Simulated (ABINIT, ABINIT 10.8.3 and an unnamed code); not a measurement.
**Excitons of MgF2 (Sellaite) on ever denser meshes**

Aim: the absorption spectrum of MgF2 (Sellaite) with electron-hole interaction, and what each part of the kernel does.

Calculated with ABINIT 10.8.3 and the unnamed code; PBEsol and many-body steps on it, plane waves.

## 1. The structure

The structure is tetragonal, space group P4_2/mnm (No. 136). Conventional cell: a = 4.625 Å, b = 4.625 Å, c = 3.052 Å, α = 90.00°, β = 90.00°, γ = 90.00°. Nearest to Mg lie 6 F at 1.98 to 2.00 Å. Nearest to F lie 3 Mg at 1.98 to 2.00 Å. Farther neighbours and most contacts between anions are not listed.

The cell and positions come from the Crystallography Open Database and are kept as given unless a step says otherwise.

## 2. Empty states on the mesh, 2×2×4 mesh, 60 bands

This step: ABINIT 10.8.3; DFT, PBEsol, plane waves, norm-conserving pseudopotentials.

The sums over transitions need many empty states on a uniform mesh; this step solves for them.

File run.abi:

```
acell 3*1.0 Angstrom
rprim 
  4.625000000000 0.000000000000 0.000000000000
  0.000000000000 4.625000000000 0.000000000000
  0.000000000000 0.000000000000 3.052000000000
ntypat 2
znucl 12 9
natom 6
typat 1 1 2 2 2 2
xred 
  0.000000000000 0.000000000000 0.000000000000
  0.500000000000 0.500000000000 0.500000000000
  0.303000000000 0.303000000000 0.000000000000
  0.197000000000 0.803000000000 0.500000000000
  0.697000000000 0.697000000000 0.000000000000
  0.803000000000 0.197000000000 0.500000000000
pp_dirpath "pseudos"
pseudos "Mg.upf, F.upf"
ecut 38
ngkpt 2 2 4
nshiftk 1
shiftk 0 0 0
kptopt 1
chksymbreak 0
iscf -2
irdden 1
istwfk *1
nband 60
nbdbuf 4
tolwfr 1e-09
nstep 60
prtvol 0
indata_prefix "in"
outdata_prefix "out"
tmpdata_prefix "tmp"
```

Run with:

```sh
OMP_NUM_THREADS=1 mpirun -n 4 abinit run.abi > log
```

Numbers of over 12 decimals in the logs are rounded to 6 here.

What it wrote:

```text
.Version 10.8.3 of ABINIT. v10.8.2 released Aug 2026.

 Symmetries : space group P4_2/m n m (#136); Bravais tP (primitive tetrag.)
[... echo of the input left out ...]
== DATASET  1 ==================================================================
-   mpi_nproc: 4, omp_nthreads: 1 (-1 if OMP is not activated)

--- !DatasetInfo
iteration_state: {dtset: 1, }
dimensions: {natom: 6, nkpt: 9, mband: 60, nsppol: 1, nspinor: 1, nspden: 1, mpw: 4960, }
cutoff_energies: {ecut:  38.0, pawecutdg:  -1.0, }
[...]
0.90621    0.98316    0.98316    1.02783    1.02783    1.03474    1.05470    1.06794
   1.06794    1.07769    1.13907    1.17586    1.21284    1.21284    1.23243    1.38511
   1.38511    1.40634    1.40637    1.42464
 prteigrs : prtvol=0 or 1, do not print more k-points.

== END DATASET(S) ==============================================================
================================================================================

 -outvars: echo values of variables after computation  --------
            nband          60
             nkpt           9
          spgroup         136
 [... the other variables as echoed above ...]

 Calculation completed.
```

It took 17 s on 4 MPI ranks of Arm Neoverse V1, shared host; peak memory 0.3 GiB.

This step gave:

```
gap                                                           : 6.970 eV
k of the valence top                                          : 0, 0, 0
k of the conduction bottom                                    : 0, 0, 0
least direct gap                                              : 6.970 eV
k points computed                                             : 9
lowest point of the top converged band, above the valence top : 34.21 eV
```

On this mesh the gap is 6.970 eV.

The density comes from a self-consistent run that is not shown.

## 3. Screening, 2×2×4 mesh, 56 bands, screening to 98 eV

The RPA dielectric matrix is built and inverted for each q.

This step: RPA screening on PBEsol, plane waves, norm-conserving pseudopotentials.

run.abi, as its differences from that of step 2:

```diff
@@ -24,10 +24,11 @@
 chksymbreak 0
-iscf -2
-irdden 1
 istwfk *1
-nband 60
-nbdbuf 4
-tolwfr 1e-09
-nstep 60
-prtvol 0
+occopt 1
+irdwfk 1
+optdriver 3
+nband 56
+ecuteps 3.6
+inclvkb 2
+awtr 1
+symchi 1
 indata_prefix "in"
```

What it wrote:

```text
.Version 10.8.3 of ABINIT. v10.8.2 released Aug 2026.

 Symmetries : space group P4_2/m n m (#136); Bravais tP (primitive tetrag.)
[... echo of the input left out ...]
== DATASET  1 ==================================================================
-   mpi_nproc: 4, omp_nthreads: 1 (-1 if OMP is not activated)

--- !DatasetInfo
iteration_state: {dtset: 1, }
dimensions: {natom: 6, nkpt: 9, mband: 56, nsppol: 1, nspinor: 1, nspden: 1, mpw: 4960, }
cutoff_energies: {ecut:  38.0, pawecutdg:  -1.0, }
[...]
--------------------------------------------------------------------------------
[... chi0 elements left out ...]
 For q-point:  0.000010 0.000020 0.000030
  dielectric constant =   1.9364
  dielectric constant without local fields =   1.9971

  Average fulfillment of the sum rule on Im[epsilon] for q-point    1 :     21.93  [%]
[... wings left out ...]
  q-point number  2        q = ( 0.500000, 0.000000, 0.000000) [r.l.u.]
--------------------------------------------------------------------------------
[... chi0 elements left out ...]
  Average fulfillment of the sum rule on Im[epsilon] for q-point    2 :     29.20  [%]

 [... 7 further q-points ...]
```

Wall time 16 s (4 MPI ranks); peak memory 0.86 GiB.

Numbers from this step:

```yaml
eps_infinity_with_local_fields_on_this_mesh_along_the_program_s_q_direction: 1.936
the_same_without_local_fields: 1.997
plasma_frequency: 31.84 eV
plane_waves_in_the_screening_matrix: 145
```

Local fields lower ε∞ by 3 %. On a Γ-centred mesh this coarse the value itself is usually too large, while a short band sum pulls it down.

## 4. Self-energy, 2×2×4 mesh, 56 bands, screening to 98 eV

The self-energy is evaluated for the states that the input lists, and the levels follow from it, in one-shot runs by the linearised quasiparticle equation.

This step: G0W0 on PBEsol, plane waves, norm-conserving pseudopotentials.

run.abi, as its differences from that of step 3:

```diff
@@ -27,8 +27,15 @@
 irdwfk 1
-optdriver 3
+optdriver 4
 nband 56
+gwcalctyp 0
+ecutsigx 38
+symsigma 1
+nkptgw 1
+kptgw 
+  0.0000000000 0.0000000000 0.0000000000
+bdgw 
+  22 27
 ecuteps 3.6
-inclvkb 2
-awtr 1
-symchi 1
+irdscr 1
+ppmodel 1
 indata_prefix "in"
```

What it wrote:

```text
.Version 10.8.3 of ABINIT. v10.8.2 released Aug 2026.

 Symmetries : space group P4_2/m n m (#136); Bravais tP (primitive tetrag.)
[... echo of the input left out ...]
== DATASET  1 ==================================================================
-   mpi_nproc: 4, omp_nthreads: 1 (-1 if OMP is not activated)

--- !DatasetInfo
iteration_state: {dtset: 1, }
dimensions: {natom: 6, nkpt: 9, mband: 56, nsppol: 1, nspinor: 1, nspden: 1, mpw: 4960, }
cutoff_energies: {ecut:  38.0, pawecutdg:  -1.0, }
[...]
25   6.950 -11.307  -6.574  -2.373   0.901  -0.110  -9.180   2.127   9.076
       26  12.066 -10.490  -5.054  -2.581   0.899  -0.112  -7.922   2.568  14.634
       27  12.066 -10.490  -5.054  -2.581   0.899  -0.112  -7.922   2.568  14.634

== END DATASET(S) ==============================================================
================================================================================

 -outvars: echo values of variables after computation  --------
           etotal      0.0000000000E+00
            nband          56
             nkpt           9
          spgroup         136
 [... the other variables as echoed above ...]

 Calculation completed.
```

Wall time 3.6 s (4 MPI ranks); peak memory 0.7 GiB.

This step gave:

```
G0W0 gap on the points computed              : 11.52 eV
starting gap on the mesh                     : 6.970 eV
k of the valence top                         : 0, 0, 0
k of the conduction bottom                   : 0, 0, 0
least direct G0W0 gap on the computed points : 11.52 eV
```

The gap on the mesh goes from 6.97 eV to 11.52 eV, a correction of +4.55 eV.

The gap opens by 4.554 eV; the next steps shift the empty bands rigidly by 4.554 eV.

## 5. Excitons

Optical absorption needs the electron-hole interaction, solved here in a basis of vertical transitions on the mesh.

This step: Bethe-Salpeter equation on PBEsol with a scissors shift, plane waves, norm-conserving pseudopotentials.

run.abi, as its differences from that of step 4:

```diff
@@ -27,15 +27,17 @@
 irdwfk 1
-optdriver 4
-nband 56
-gwcalctyp 0
-ecutsigx 38
-symsigma 1
-nkptgw 1
-kptgw 
-  0.0000000000 0.0000000000 0.0000000000
-bdgw 
-  22 27
+optdriver 99
+bs_calctype 1
+mbpt_sciss 4.554 eV
+bs_loband 13
+nband 28
+bs_exchange_term 1
+bs_coulomb_term 11
+bs_coupling 0
+bs_algorithm 1
+bs_freq_mesh 0 18 0.1 eV
+zcut 0.15 eV
 ecuteps 3.6
+ecutwfn 19
+inclvkb 2
 irdscr 1
-ppmodel 1
 indata_prefix "in"
```

What it wrote:

```text
.Version 10.8.3 of ABINIT. v10.8.2 released Aug 2026.

 Symmetries : space group P4_2/m n m (#136); Bravais tP (primitive tetrag.)
[... echo of the input left out ...]
== DATASET  1 ==================================================================
-   mpi_nproc: 4, omp_nthreads: 1 (-1 if OMP is not activated)

--- !DatasetInfo
iteration_state: {dtset: 1, }
dimensions: {natom: 6, nkpt: 9, mband: 28, nsppol: 1, nspinor: 1, nspden: 1, mpw: 1756, }
cutoff_energies: {ecut:  19.0, pawecutdg:  -1.0, }
electrons: {nelect:   4.80000000E+01, charge:   0.00000000E+00, occopt:   1.00000000E+00, tsmear:   1.00000000E-02, }

 Exciton: Calculation of dielectric properties by solving the Bethe-Salpeter equation
 in frequency domain and reciprocal space on a transitions basis set.
 Based on a program developed by L. Reining, V. Olevano, F. Sottile,
 S. Albrecht, and G. Onida. Incorporated in ABINIT by M. Giantomassi.

.Using double precision arithmetic ; gwpc =  8

[... cell and pseudopotentials left out ...]
--------------------------------------------------------------------------------

 ==== K-mesh for the wavefunctions ====
 Number of points in the irreducible wedge :     9
[... list of points left out ...]
 Together with 16 symmetry operations and time-reversal symmetry
 yields    16 points in the full Brillouin Zone.

 ==== Q-mesh for the screening function ====
 Number of points in the irreducible wedge :     9
[... list of points left out ...]
 Together with 16 symmetry operations and time-reversal symmetry
 yields    16 points in the full Brillouin Zone.

 vcoul_init : cutoff-mode = AUXILIARY_FUNCTION
 q-points for optical limit:   1
     1)      0.000010    0.000020    0.000030
 setmesh: FFT mesh size selected  =    30x   30x   20
          total number of points  =        18000

 ==== Fundamental parameters for the solution of the Bethe-Salpeter equation: ====
 Algorithm: Direct diagonalization.
 Dimension of the v, W matrices,  npweps  = 145
 Cutoff for the wavefunctions,    npwwfn  = 1731
 Number of k-points in the IBZ,   nkibz   = 9
 Highest empty band included,     nband   = 28
 === Spin UP ===
 Number of resonant transitions          768
 Lowest occupied state                   13
 Highest occupied state                  24
 Lowest unoccupied state                 25
 Highest unoccupied state                28
 Minimum frequency [eV]           Emin    =   0.00
 Maximum frequency [eV]           Emax    =  18.00
 Frequency step [eV]              dE      =   0.10
 Lorentzian broadening [eV]       eta     =   0.15
 RPA L0 with KS energies and KS wavefunctions
 Scissors operator energy [eV] =          4.55
 Local fields effects (v term) included
 Excitonic effects (W term) included
 Full W_GG' included
 W is read from an external SCR file
 Resonant-only calculation (Hermitian case)

 Calculating epsilon_Macro(q-->0,w), along the following directions:
 q = (  1.391012  0.000000  0.000000) [r.l.u.]
 q = (  0.000000  1.391012  0.000000) [r.l.u.]
 q = (  0.000000  0.000000  0.917917) [r.l.u.]
 q = (  1.391012  0.000000  0.000000) [r.l.u.]
 q = (  0.000000  1.391012  0.000000) [r.l.u.]
 q = (  0.000000  0.000000  0.917917) [r.l.u.]
 Number of electrons calculated from density =   47.8603; Expected =   48.0000
 average of density, n =  0.108635
 r_s =    1.3001
 omega_plasma =   31.7937 [eV]

. Writing resonant excitonic Hamiltonian on file out_BSR; file size=   0.00 [Gb].
 Direct diagonalization of the resonant excitonic Hamiltonian, Matrix size= 768
. Using LAPACK sequential version.
 Excitonic eigenvalues in eV up to n=   32
   9.36023   9.68942   9.69298  10.13419  10.56768  10.56971  11.16994  11.22366
  11.28870  11.31661  11.32998  11.54415  11.58113  11.59257  11.70945  11.76863
  11.77187  12.14658  12.20314  12.27990  12.29336  12.30600  12.31672  12.34205
  12.37516  12.38009  12.38627  12.38752  12.78912  12.81301  12.83721  12.86299

 First excitonic eigenvalue=    9.36 [eV]
 Last  excitonic eigenvalue=   20.76 [eV]

 GW  direct gap      11.52  0.00 [eV]
 EXC direct gap       9.36  0.00 [eV]
 EXC binding energy   2.16  0.00 [eV]

 Excitonic eigenvalues up to the GW energy gap [eV]
  1 (  9.36  0.00)
  2 (  9.69  0.00)
  3 (  9.69  0.00)
  4 ( 10.13  0.00)
  5 ( 10.57  0.00)
  6 ( 10.57  0.00)
  7 ( 11.17  0.00)
  8 ( 11.22  0.00)
  9 ( 11.29  0.00)
 10 ( 11.32  0.00)
 11 ( 11.33  0.00)

 Macroscopic dielectric function:
 omega [eV] <KS_RPA_nlf>  <GW_RPA_nlf>  <BSE>
   0.0000   1.4876   0.0000   1.3514   0.0000   1.4617   0.0000
   0.1000   1.4876   0.0001   1.3514   0.0000   1.4618   0.0001
   0.2000   1.4877   0.0002   1.3514   0.0001   1.4619   0.0002
   0.3000   1.4879   0.0003   1.3515   0.0001   1.4620   0.0003
   0.4000   1.4882   0.0005   1.3516   0.0002   1.4622   0.0004
   0.5000   1.4885   0.0006   1.3517   0.0002   1.4625   0.0005
   0.6000   1.4890   0.0007   1.3519   0.0002   1.4629   0.0006
   0.7000   1.4895   0.0008   1.3520   0.0003   1.4633   0.0007
   0.8000   1.4901   0.0009   1.3522   0.0003   1.4638   0.0008
   0.9000   1.4907   0.0011   1.3525   0.0004   1.4643   0.0009

 Writing KS-RPA macroscopic dielectric function without local fields to file: out_RPA_NLF_MDF
 Writing GW-RPA macroscopic dielectric function without local fields to file: out_GW_NLF_MDF
 Writing EXC Macroscopic dielectric function to file: out_EXC_MDF

== END DATASET(S) ==============================================================
================================================================================

 -outvars: echo values of variables after computation  --------
           etotal      0.0000000000E+00
            nband          28
             nkpt           9
          spgroup         136
 [... the other variables as echoed above ...]

 Calculation completed.
```

Wall time 18 s (4 MPI ranks); peak memory 0.46 GiB.

Numbers from this step:

- direct gap of the transition levels: 11.52 eV
- transitions in the window: 768
- first strong exciton (over a fiftieth of the strongest listed): 9.689 eV
- lowest state: 9.360 eV
- binding of the lowest state below the direct gap: 2.164 eV
- Coulomb term of one mesh cell: 2.081 eV

The binding is 1.0 times the screened Coulomb term of one mesh cell (2.08 eV), so it is not shown settled.

The lowest state lies at 9.360 eV, 2.164 eV under the direct gap.

Lines within 3 meV are set at the lowest of them, and the highest group, which the list may cut short, is left out. Exciton lines, with heights relative to the strongest:

```
position (eV)  lines merged  oscillator strength, relative
        9.360             1                            0.0
        9.689             1                             90
        9.693             1                             88
       10.134             1                            100
       10.568             2                            0.0
       11.170             1                            0.0
       11.224             1                            0.0
       11.289             1                            0.0
       11.317             1                            2.5
       11.330             1                            1.8
       11.544             1                            0.0
       11.581             1                             72
       11.593             1                             69
       11.710             1                            0.0
```

The ε₂ has structure finer than the step of the table below, so its rows give means over 0.5 eV, whole bins alone (the curve runs from 0 to 18 eV). Peaks (eV: height): BSE 9.70: 3.18, 10.10: 1.99, 11.60: 2.56, 12.20: 2.85, 14.20: 1.09, 15.90: 1.15, 17.30: 1.15; no electron-hole interaction 11.90: 0.853, 13.70: 1.13, 14.30: 0.945, 14.90: 1.32, 15.60: 1.11, 16.00: 1.51, 17.10: 1.59; Kohn-Sham, no shift 10.40: 1.25, 11.00: 1.12, 11.50: 1.51, 12.60: 1.60, 13.50: 2.11, 14.90: 1.71, 15.50: 1.23.

Mean over the three Cartesian directions of q; broadening 0.15 eV; transition window only. Limits: finite bands, cutoff and mesh; coarse k mesh; exciton not shown settled in the k mesh. The ε₂ by photon energy; means over each step:

```
photon energy (eV)      BSE  no electron-hole interaction  Kohn-Sham, no shift
               0.5   4.8e-4                        2.1e-4               5.9e-4
               1.0   9.5e-4                        3.9e-4              0.00119
               1.5  0.00147                        6.1e-4              0.00183
               2.0  0.00203                        8.1e-4              0.00253
               2.5  0.00264                       0.00105              0.00333
               3.0  0.00332                       0.00128              0.00425
               3.5  0.00411                       0.00155              0.00539
               4.0  0.00503                       0.00184              0.00684
               4.5  0.00615                       0.00215              0.00880
               5.0  0.00756                       0.00251               0.0116
               5.5  0.00935                       0.00291               0.0163
               6.0   0.0117                       0.00340               0.0254
               6.5   0.0151                       0.00392               0.0524
               7.0   0.0201                       0.00458                0.295
               7.5   0.0282                       0.00539                0.604
               8.0   0.0431                       0.00640                0.230
               8.5   0.0775                       0.00773                0.133
               9.0    0.206                       0.00951                0.640
               9.5     1.53                        0.0122                0.595
              10.0     1.82                        0.0164                0.698
              10.5    0.556                        0.0247                0.891
              11.0    0.350                        0.0479                0.898
              11.5     1.59                         0.230                 1.18
              12.0     1.66                         0.623                0.995
              12.5     1.14                         0.273                 1.35
              13.0    0.549                         0.125                 1.04
              13.5    0.633                         0.569                 1.94
              14.0    0.833                         0.600                 1.21
              14.5    0.876                         0.688                0.999
              15.0    0.675                         0.922                 1.33
              15.5    0.648                         0.872                 1.06
              16.0    0.958                          1.16                0.689
              16.5    0.650                          1.01                0.536
              17.0    0.922                          1.32                0.461
              17.5    0.799                          1.00                0.304
```

(Continued in part 2 of 3.)

[Paths, hosts, dates, memory and timing lines, banners, echoed tables and standing remarks are left out of the program output.]

[Logs are printed without paths, hosts, clocks, repeated set-up lines and the standing remarks that a program may print on its own settings, such as how far it seeks lower states.]

[Runs of the session that timed out or met a known fault of the program may be left out.]

[Hosts, paths, dates, database ids (printed as entryN), source tags and the programs' standing remarks are cut or masked in the printed files.]

[G0W0 gaps are taken among the corrected bands and points alone; a level outside them can change the order at an edge.]

[Where the unnamed code stands beside ABINIT at settings called matched, ABINIT's density can come from a denser mesh and the files from another edition; pairs whose starting gaps differed by over 0.03 eV were left out, so agreement reads better than it is.]
